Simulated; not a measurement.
# Al2O3 (R-3c):Sb_Al, thermodynamic levels from a 80-atom cell

Aim: at which Fermi levels does Sb_Al in Al2O3 (R-3c) change its charge? The model is a cell of 80 host atoms with 1 Al taken out and 1 Sb put in.

Calculated with an electronic-structure code; place-levels on PBEsol runs: charge-transition levels and formation energies with image-charge correction and potential alignment at the atomic sites; PAW set soft_1.

The experiments to compare with:

“Multi-petahertz electron interference in Cr:Al2O3 solid-state material” (2018, pmc:5906618) quotes from earlier work for Al2O3, alpha (corundum) (high-purity reference sample): band gap (optical band gap of host from absorption) 8.7 eV [literature value quoted for a high-purity sample; optical absorption edge, temperature …].

## 1. Set-up

The cell holds 80 atoms: 31 Al, 1 Sb and 48 O. Its edges and angles: a = 10.278 Å, b = 10.278 Å, c = 10.278 Å, α = 55.3°, β = 55.3°, γ = 55.3°. It derives from Al2O3 (space group R-3c). Nearest the centre at fractional (0.426, 0.426, 0.426): Sb2 at 0.00 Å, O49 at 1.86 Å, O20 at 1.86 Å, O26 at 1.86 Å, O47 at 1.97 Å, O25 at 1.97 Å, O18 at 1.97 Å, Al1 at 2.66 Å.

Screening for the image-charge correction: ε∞ = (3.29, 3.29, 3.26), ε0 = (9.66, 9.66, 11.75), from a response run on this crystal (DFPT, PBEsol) at that run's own cell.

The cell's shortest repeat is 9.5 Å.

## 2. What was run first

Levels follow from differences of total energies between charge states, each relaxed by itself.

Random displacements of about 0.05 Å break the site symmetry at the start, so that the relaxation can reach a distorted minimum if there is one. Forces are taken at one point at (¼, ¼, ¼). The cell holds 1 electron more than the neutral one, with a uniform background that keeps it neutral on the whole. The electron count is odd, so at least one spin is unpaired; this run locks the moment at 1 μB.

The sampling was tested on the host first: at the k-points planned (1x1x1 shifted 0.25 0.25 0.25) its energy lies 0.004 eV an atom from the dense-mesh value, under the bound of 0.02 eV set for this test; that bounds the host's error, not the defect's.

One of the inputs; charge, spin and start change from state to state.

Input file qm1_M1.relax/input.yaml:

```yaml
crystal:
  lattice:
    - [4.77330533, 2.75586912, 8.67524507]
    - [-4.77330533, 2.75586912, 8.67524507]
    - [0.0, -5.51173823, 8.67524507]
  atoms:
    - { symbol: Al, position: [0.3239766, 0.3239766, 0.3239766] }
    - { symbol: Sb, position: [0.4260234, 0.4260234, 0.4260234] }
[... 8 atom lines left out ...]
    - { symbol: Al, position: [0.3239766, 0.3239766, 0.8239766] }
[... 4 atom lines left out ...]
    - { symbol: O, position: [0.47208415, 0.125, 0.77791585] }
[... 1 atom line left out ...]
    - { symbol: O, position: [0.375, 0.22208415, 0.52791585] }
[... 1 atom line left out ...]
    - { symbol: O, position: [0.27791585, 0.47208415, 0.625] }
    - { symbol: Al, position: [0.3239766, 0.8239766, 0.3239766] }
[... 3 atom lines left out ...]
    - { symbol: O, position: [0.22208415, 0.52791585, 0.375] }
    - { symbol: O, position: [0.47208415, 0.625, 0.27791585] }
[... 2 atom lines left out ...]
    - { symbol: O, position: [0.125, 0.77791585, 0.47208415] }
[... 3 atom lines left out ...]
    - { symbol: Al, position: [0.0739766, 0.5739766, 0.5739766] }
[... 4 atom lines left out ...]
    - { symbol: O, position: [0.375, 0.72208415, 0.52791585] }
[... 2 atom lines left out ...]
    - { symbol: Al, position: [0.8239766, 0.3239766, 0.3239766] }
[... 5 atom lines left out ...]
    - { symbol: O, position: [0.52791585, 0.375, 0.22208415] }
[... 1 atom line left out ...]
    - { symbol: O, position: [0.625, 0.27791585, 0.47208415] }
    - { symbol: O, position: [0.77791585, 0.47208415, 0.125] }
[... 2 atom lines left out ...]
    - { symbol: Al, position: [0.5739766, 0.0739766, 0.5739766] }
[... 3 atom lines left out ...]
    - { symbol: O, position: [0.52791585, 0.375, 0.72208415] }
[... 5 atom lines left out ...]
    - { symbol: Al, position: [0.5739766, 0.5739766, 0.0739766] }
[... 1 atom line left out ...]
    - { symbol: O, position: [0.72208415, 0.52791585, 0.375] }
[... 14 atom lines left out ...]
    - { symbol: O, position: [0.77791585, 0.97208415, 0.625] }
  host:
    repeats: [2, 2, 2]
    atoms:
      - { symbol: Al, position: [0.6479532, 0.6479532, 0.6479532] }
      - { symbol: Al, position: [0.8520468, 0.8520468, 0.8520468] }
      # ... 8 more atoms of the perfect host
total_charge: -1
basis:
  ecutwfc: 420
  xc_grid: 2
hamiltonian:
  xc: pbesol
  pseudopotentials: { kind: paw, paw: { folder: soft_1 }, xc_functional: pbe }
kpoints:
  mp_grid: { grid: [1, 1, 1], shift: [0.25, 0.25, 0.25] }
magnetization:
  spin_polarized: true
  initial_magnetization: 1
  spin_locking: { lock_magnetization: hard }
scf:
  occupations: { method: fixed }
  max_iter: 60
output:
  forces: true
  charged_corrections:
    epsilon: [3.29, 3.29, 3.26]
    static_epsilon: [9.66, 9.66, 11.75]
    defect_position: [0.426023, 0.426023, 0.426023]
relax:
  f_tol: 0.02
  max_steps: 80
  random_displacement: { amplitude: 0.05, seed: 5410 }
checkpoint:
  write: "../qm1_M1.relax.run"
  compress: false
  write_wavefunctions: true
  write_every: 100000
```

Launch:

```
$ dft run input.yaml --threads 4 --pin off --max-ram 7536MiB --backend cpu --events-out ev --progress --plain --runs-dir out
```

Defect states can disperse in a cell of this size, so the energy is taken again at a 2×2×2 shifted mesh, on the relaxed structure.

The run of this state that the levels use, under PBEsol:

Input file qm1_M1.point/input.yaml:

```yaml
crystal:
  checkpoint: "../qm1_M1.relax.run"
  host: checkpoint
total_charge: -1
basis:
  ecutwfc: 420
  xc_grid: 2
hamiltonian:
  xc: pbesol
  pseudopotentials: { kind: paw, paw: { folder: soft_1 }, xc_functional: pbe }
kpoints:
  mp_grid: { grid: [2, 2, 2], shift: [0.5, 0.5, 0.5] }
magnetization:
  spin_polarized: true
  initial_magnetization: 1
  spin_locking: { lock_magnetization: hard }
scf:
  occupations: { method: fermi_dirac, width: 0.01 }
  max_iter: 60
output:
  forces: true
  eigenvalues: true
  charged_corrections:
    epsilon: [3.29, 3.29, 3.26]
    static_epsilon: [9.66, 9.66, 11.75]
    defect_position: [0.426023, 0.426023, 0.426023]
  eigenstates: { localisation: true }
  populations: true
  efg: {}
checkpoint:
  read: "../qm1_M1.relax.run"
  write: "../qm1_M1.point.run"
  compress: false
  write_wavefunctions: false
  write_every: 100000
```

Relaxations under PBEsol at one point at (¼, ¼, ¼); times on 4 threads of Arm Neoverse V2, shared host:

```csv
charge,moment (μB),occupations,outcome,steps,largest displacement against the far atoms (Å),time
−1,1,fixed,converged,9,0.60,2.3 min
0,0,fixed,converged,6,0.37,50 s
+1,1,fixed,converged,5,0.25,76 s
+2,0,fixed,converged,5,0.16,40 s
```

Single points under PBEsol at a 2×2×2 shifted mesh; times on 4 threads of Arm Neoverse V2, shared host:

```csv
charge,moment (μB),occupations,outcome,time
−1,1,fermi-dirac,converged,2.1 min
0,0,fermi-dirac,converged,32 s
+1,1,fermi-dirac,converged,83 s
+2,0,fermi-dirac,converged,33 s
```

Distances (Å) from Sb2 to the nearest atoms after relaxation with PBEsol:

```csv
charge,moment (μB),1.,2.,3.,4.,5.,6.
−1,1,O 2.08,O 2.08,O 2.08,O 2.59,O 2.59,O 2.59
0,0,O 2.10,O 2.10,O 2.10,O 2.27,O 2.27,O 2.27
+1,1,O 2.03,O 2.03,O 2.03,O 2.13,O 2.13,O 2.13
+2,0,O 1.93,O 1.93,O 1.93,O 2.01,O 2.01,O 2.01
```

## 3. place-levels, PBEsol

A charged cell interacts with its images and the background, and its potential has another zero than the host's. place-levels removes the first by a point-charge model, screened by the static dielectric constant since the ions have relaxed around the charge, and the second by comparing potentials at atoms far from the defect.

The host is a run of the defect-free crystal in the same cutoffs, grids and k-points, so that basis and sampling errors cancel in part in the differences. The host is run in a cell of 10 atoms on a matching mesh. Its band edges are searched through the zone by a band path, so the gap is smaller than, or equal to, that on the mesh. Chemical potentials are energies per atom of Al (fcc) and Sb (A7 rhombohedral), run with the same functional and cutoff.

Input file levels.point.yaml:

```yaml
host:
  run: host.point.run
states: [qm1_M1.point.run, q0.point.run, qp1_M1.point.run, qp2.point.run]
geometry_from:
  qm1_M1.point.run: qm1_M1.relax.run
  q0.point.run: q0.relax.run
  qp1_M1.point.run: qp1_M1.relax.run
  qp2.point.run: qp2.relax.run
  host.point.run: host.relax.run
chemical_potentials:
  Al:
    energy: -524.554572
    dataset: <sha256 of the dataset>
  Sb:
    energy: -6408.164209
    dataset: <sha256 of the dataset>
epsilon: [3.29, 3.29, 3.26]
static_epsilon: [9.66, 9.66, 11.75]
vertical:
  - { from: qm1_M1.point.run, to: qm1_M1.point_neutral.run }
  - { from: qp1_M1.point.run, to: qp1_M1.point_neutral.run }
  - { from: qp2.point.run, to: qp2.point_neutral.run }
```

Launch:

```
$ dft place-levels levels.point.yaml -- --threads 4 --pin off --max-ram 7536MiB
```

Numbers of over 12 decimals in the logs are rounded to 6 here.

Log:

```text
[... repeated set-up lines and file paths are left out, and long positions are rounded to six places ...]
(+2/+1) 2.900 eV above the valence edge, 3.139 eV under the conduction edge; not on the lower envelope
(+1/0) 2.832 eV above the valence edge, 3.206 eV under the conduction edge; not on the lower envelope
(0/-1) 5.743 eV above the valence edge, 0.295 eV under the conduction edge
(+2/0) 2.866 eV above the valence edge, 3.172 eV under the conduction edge: charges between them are lowest nowhere
formation energy of charge +2: +2.277 eV with the Fermi level at the valence edge
formation energy of charge +1: +5.177 eV with the Fermi level at the valence edge
formation energy of charge 0: +8.009 eV with the Fermi level at the valence edge
formation energy of charge -1: +13.752 eV with the Fermi level at the valence edge
vertical -1 to 0: no energy, since no alignment is typed
  the change from vertical[0].from (qm1_M1.point.run) to vertical[0].to (qm1_M1.point_neutral.run): by its potential at epsilon [3.29, 3.29, 3.26] it stands at 0.452 0.451 0.451, with an rms radius of about 1.5 Å (0.9 0.9 0.9 Å across the planes of the cell's [...]
vertical +1 to 0: no energy, since no alignment is typed
  the change from vertical[1].from (qp1_M1.point.run) to vertical[1].to (qp1_M1.point_neutral.run): by its potential at epsilon [3.29, 3.29, 3.26] it stands at 0.437 0.437 0.437, with an rms radius of about 2.1 Å (1.2 1.2 1.2 Å across the planes of the cell's [...]
vertical +2 to 0: no energy, since no alignment is typed
  the change from vertical[2].from (qp2.point.run) to vertical[2].to (qp2.point_neutral.run): by its potential at epsilon [3.29, 3.29, 3.26] it stands at 0.429 0.430 0.430, with an rms radius of about 2.4 Å (1.4 1.4 1.4 Å across the planes of the cell's [...]
  edges by pbesol, gap 6.038 eV; the host is sampled to repeats of 19.09 Å
  the defect's cells are sampled to repeats of 19.09 Å, like sampling
  charge +2: -49727.5066 eV with its correction of +1.594 eV, at epsilon [9.66, 9.66, 11.75], aligned at sites: +0.3394 eV, mean over 29 atomic sites at or beyond 4.77 Å from the defect at [0.4260, 0.4260, 0.4260], with +0.000000 for the charge's moments and [...]
  charge +1: -49717.1016 eV with its correction of +0.568 eV, at epsilon [9.66, 9.66, 11.75], aligned at sites: +0.3395 eV, mean over 29 atomic sites at or beyond 4.77 Å from the defect at [0.4260, 0.4260, 0.4260], with +0.000000 for the charge's moments and [...]
  charge 0: +0.000 eV for its dipole among its images, +0.000 omitted
  charge -1: -49693.5155 eV with its correction of -0.111 eV, at epsilon [9.66, 9.66, 11.75], aligned at sites: +0.3397 eV, mean over 29 atomic sites at or beyond 4.77 Å from the defect at [0.4260, 0.4260, 0.4260], with +0.000000 for the charge's moments and [...]
  of states[3] (qp2.point.run): it parts from the run at its places by a charge that spreads by about 1.4 Å along one vector (1.4 Å or more is wide), by its potential at epsilon [3.29, 3.29, 3.26], taken for that of held ions (one typed too small widens it), [...]
  of states[2] (qp1_M1.point.run): its alignment with the host at atomic sites is doubtful: the mean over the far sites moves by -0.0590 eV from their farther parts to their nearer, more than 0.05 eV. [...]
  of states[1] (q0.point.run): its alignment with the host at atomic sites is doubtful: the mean over the far sites moves by -0.0868 eV from their farther parts to their nearer, more than 0.05 eV. [...]
  of states[0] (qm1_M1.point.run): its alignment with the host at atomic sites is doubtful: the mean over the far sites moves by -0.1084 eV from their farther parts to their nearer, more than 0.05 eV. [...]
  of vertical[0].from (qm1_M1.point.run): its displacements don't fall off away from the defect: farther atoms stand 0.02 Å off the host's places. [...]
  of vertical[0].to (qm1_M1.point_neutral.run): its displacements don't fall off away from the defect: farther atoms stand 0.02 Å off the host's places. [...]
  of vertical[1].from (qp1_M1.point.run): its displacements don't fall off away from the defect: farther atoms stand 0.013 Å off the host's places. [...]
  of vertical[1].to (qp1_M1.point_neutral.run): its displacements don't fall off away from the defect: farther atoms stand 0.013 Å off the host's places. [...]
  of vertical[2].from (qp2.point.run): it parts from the run at its places by a charge that spreads by about 1.4 Å along one vector (1.4 Å or more is wide), by its potential at epsilon [3.29, 3.29, 3.26], taken for that of held ions (one typed too small [...]
```

Run time: 0.54 s. Hardware: 4 threads of Arm Neoverse V2, shared host.

Levels between the charges placed, in eV above the valence top:

```csv
,gap (eV),(+2/+1),(+1/0),(0/−1)
PBEsol,6.04,2.90,2.83,5.74
```

Corrections by state:

```csv
charge,moment (μB),image terms and alignment (eV),band filling (eV),ε used,"over the lowest of its charge, as the program ranks them, band filling apart (eV)"
+2,0.0,1.594,-,"principal values (9.66, 9.66, 11.75)",0.000
+1,1.0,0.568,-,"principal values (9.66, 9.66, 11.75)",0.000
0,0.0,0.000,-,-,0.000
−1,1.0,-0.111,-,"principal values (9.66, 9.66, 11.75)",0.000
```

The charged structures listed were also run neutral, and place-levels reads from each pair, by the potential or the spins, how wide the charge is by which they differ; that can be the carrier of either run.

```csv
charge,rms radius (Å),spread where it is widest against the cell (Å),wide from (Å),reading
+2,2.4,1.38,1.36,wide
+1,2.1,1.19,1.36,narrow
−1,1.5,0.86,1.36,narrow
```

The neutral runs of these pairs need not share the spin of the lowest neutral state, and very wide values only mean spread over the cell.

From the program's caveats on the states, each cut to its opening words:

- charge +2: it parts from the run at its places by a charge that spreads by about 1.4 Å along one vector (1.4 Å or more is wide), by its potential at epsilon [3.29, 3.29, [...]
- charge +1 (1 μB): its alignment with the host at atomic sites is doubtful: the mean over the far sites moves by -0.0590 eV from their farther parts to their nearer, more than [...]
- charge +1 (1 μB): its displacements don't fall off away from the defect: farther atoms stand 0.013 Å off the host's places
- charge 0: its alignment with the host at atomic sites is doubtful: the mean over the far sites moves by -0.0868 eV from their farther parts to their nearer, more than [...]
- charge 0, −1 (1 μB): its displacements don't fall off away from the defect: farther atoms stand 0.02 Å off the host's places
- charge −1 (1 μB): its alignment with the host at atomic sites is doubtful: the mean over the far sites moves by -0.1084 eV from their farther parts to their nearer, more than [...]

The host's formation energy from the elements is -3.093 eV per atom; it sets how far the chemical potentials can move.

Limit set by the element alone; other compounds of these elements are not counted. Chemical potentials from the elements' reference states: Al 0.00 eV, O -5.15 eV, Sb 0.00 eV. Formation energies (Al-rich), with the Fermi level at the valence top and at the conduction bottom (gap 6.04 eV):

```csv
charge,at valence top (eV),at conduction bottom (eV),correction included (eV)
+2,2.28,14.35,1.59
+1,5.18,11.21,0.57
0,8.01,8.01,0.00
−1,13.75,7.71,-0.11
```

Fermi level (eV), lowest formation energy (eV) and a bar from the least value:
```
     0.00       2.28 
     0.55       3.37 ######
     1.10       4.47 ###########
     1.65       5.57 #################
     2.19       6.66 #######################
     2.74       7.76 #############################
     3.30       8.01 ##############################
     3.84       8.01 ##############################
     4.39       8.01 ##############################
     4.94       8.01 ##############################
     5.49       8.01 ##############################
     6.04       7.71 ############################
```

Limit set by the element alone; other compounds of these elements are not counted. Chemical potentials from the elements' reference states: O 0.00 eV, Al -7.73 eV, Sb 0.00 eV. Formation energy by charge state (O-rich; gap 6.04 eV):

```csv
charge,at valence top (eV),at conduction bottom (eV),correction included (eV)
+2,-5.46,6.62,1.59
+1,-2.56,3.48,0.57
0,0.28,0.28,0.00
−1,6.02,-0.02,-0.11
```

| Fermi level (eV) | lowest formation energy (eV) |
| --- | --- |
| 0.00 | -5.46 |
| 0.55 | -4.36 |
| 1.10 | -3.26 |
| 1.65 | -2.16 |
| 2.19 | -1.07 |
| 2.74 | 0.03 |
| 3.30 | 0.28 |
| 3.84 | 0.28 |
| 4.39 | 0.28 |
| 4.94 | 0.28 |
| 5.49 | 0.28 |
| 6.04 | -0.02 |

## 4. The same at the relaxations' own k-points

The relaxations' own energies give the levels at their sampling, for comparison.

Input file levels.relax_mesh.yaml:

```yaml
host:
  run: host.relax.run
states: [qm1_M1.relax.run, q0.relax.run, qp1_M1.relax.run, qp2.relax.run]
chemical_potentials:
  Al:
    energy: -524.554572
    dataset: <sha256 of the dataset>
  Sb:
    energy: -6408.164209
    dataset: <sha256 of the dataset>
```

Launch:

```
$ dft place-levels levels.relax_mesh.yaml -- --threads 4 --pin off --max-ram 7536MiB
```

Log:

```text
[...]
(0/-1) 5.700 eV above the valence edge, 0.336 eV under the conduction edge
[...]
formation energy of charge +2: +2.310 eV with the Fermi level at the valence edge
formation energy of charge +1: +5.161 eV with the Fermi level at the valence edge
formation energy of charge 0: +7.910 eV with the Fermi level at the valence edge
formation energy of charge -1: +13.610 eV with the Fermi level at the valence edge
  edges by pbesol, gap 6.036 eV; the host is sampled to repeats of 9.55 Å
[... the lines on each state left out ...]
```

Elapsed: 0.14 s, on 4 threads.

Levels between neighbouring charges, in eV above the valence top:

```csv
,gap (eV),(+2/+1),(+1/0),(0/−1)
"one point at (¼, ¼, ¼)",6.04,2.85,2.75,5.70
a 2×2×2 shifted mesh,6.04,2.90,2.83,5.74
```

Going from one point at (¼, ¼, ¼) to a 2×2×2 shifted mesh moves the levels that carry no band-filling term by up to 0.08 eV and formation energies against the elements by up to 0.14 eV.

## 5. Results

```json
{
 "gap of the host": "6.04 eV (PBEsol)",
 "level (plus 2/plus 1)": "2.90 eV above the valence top, not a change between lowest states",
 "level (plus 1/0)": "2.83 eV above the valence top, not a change between lowest states",
 "level (0/minus 1)": "5.74 eV above the valence top",
 "level (plus 2/0)": "2.87 eV above the valence top",
 "lowest of the charges placed, just above the valence top (0.02 eV)": "+2",
 "lowest of the charges placed, just below the conduction bottom (0.02 eV)": "−1",
 "lowest formation energy at mid-gap of the charges run, Al-rich": "8.01 eV",
 "lowest formation energy at mid-gap of the charges run, O-rich": "0.28 eV"
}
```

**Reading.** Of the charges placed (−1, 0, +1 and +2), the lowest changes at 2.87 eV (+2/0) and 5.74 eV (0/−1) above the valence top, in a gap of 6.04 eV. (+2/0) passes over charge +1, which lies 0.03 eV above the two there; a lower structure or spin state of it, if missed, would change that. Charges above +2 and below −1 were not placed, so these runs say nothing of levels that involve them. States placed: +2 at 0 μB; +1 at 1 μB; 0 at 0 μB; −1 at 1 μB. Other spin states or structures, where not listed, weren't placed. Corrections reach 1.6 eV, so the cell is small for these charges and their levels are rough. Sb is taken at its element; compounds, which aren't counted here, bound the chemical potentials and would shift these formation energies. Going from one point at (¼, ¼, ¼) to a 2×2×2 shifted mesh moves the levels that carry no band-filling term by up to 0.08 eV and formation energies against the elements by up to 0.14 eV. The program doubts the alignment of potentials for at least one state, a sign that the cell is small. Keep in mind: PBEsol makes the gap too small and tends to spread out bound carriers; where a gas molecule sets a chemical potential or the host's formation energy, its binding is uncorrected; spin–orbit coupling, which can matter with heavy atoms, is left out.

Computed beside measured:

| quantity | measured | PBEsol |
| --- | --- | --- |
| band gap (least gap of the host; the measured gap is an optical one, which needn't be the least gap) (eV) | 8.7 | 6.04 (-2.66 eV) |

Measured values from pmc:5906618 (2018).

Verdict: The band gap is off by -2.66 eV: a clear miss. Local and semilocal functionals usually give gaps below the measured ones. An optical gap can lie under the band gap by the exciton's binding. Zero-point and thermal motion shift the measured gap.

[Logs are printed without paths, hosts, clocks, repeated set-up lines and the standing remarks that a program may print on its own settings, such as how far it seeks lower states.]

[Hosts, paths, dates, database ids (printed as entryN), source tags and the programs' standing remarks are cut or masked in the printed files.]

[Where a table of states has a column of steps, it counts the stored structures, which are thinned; the runs took as many ionic steps or more.]

[A defect's name tells the site on which it was built; relaxed atoms can leave that site.]

[For some hosts the program warned that the k-mesh of the response run may be too coarse for force constants and the static dielectric constant; such warnings are not shown here.]
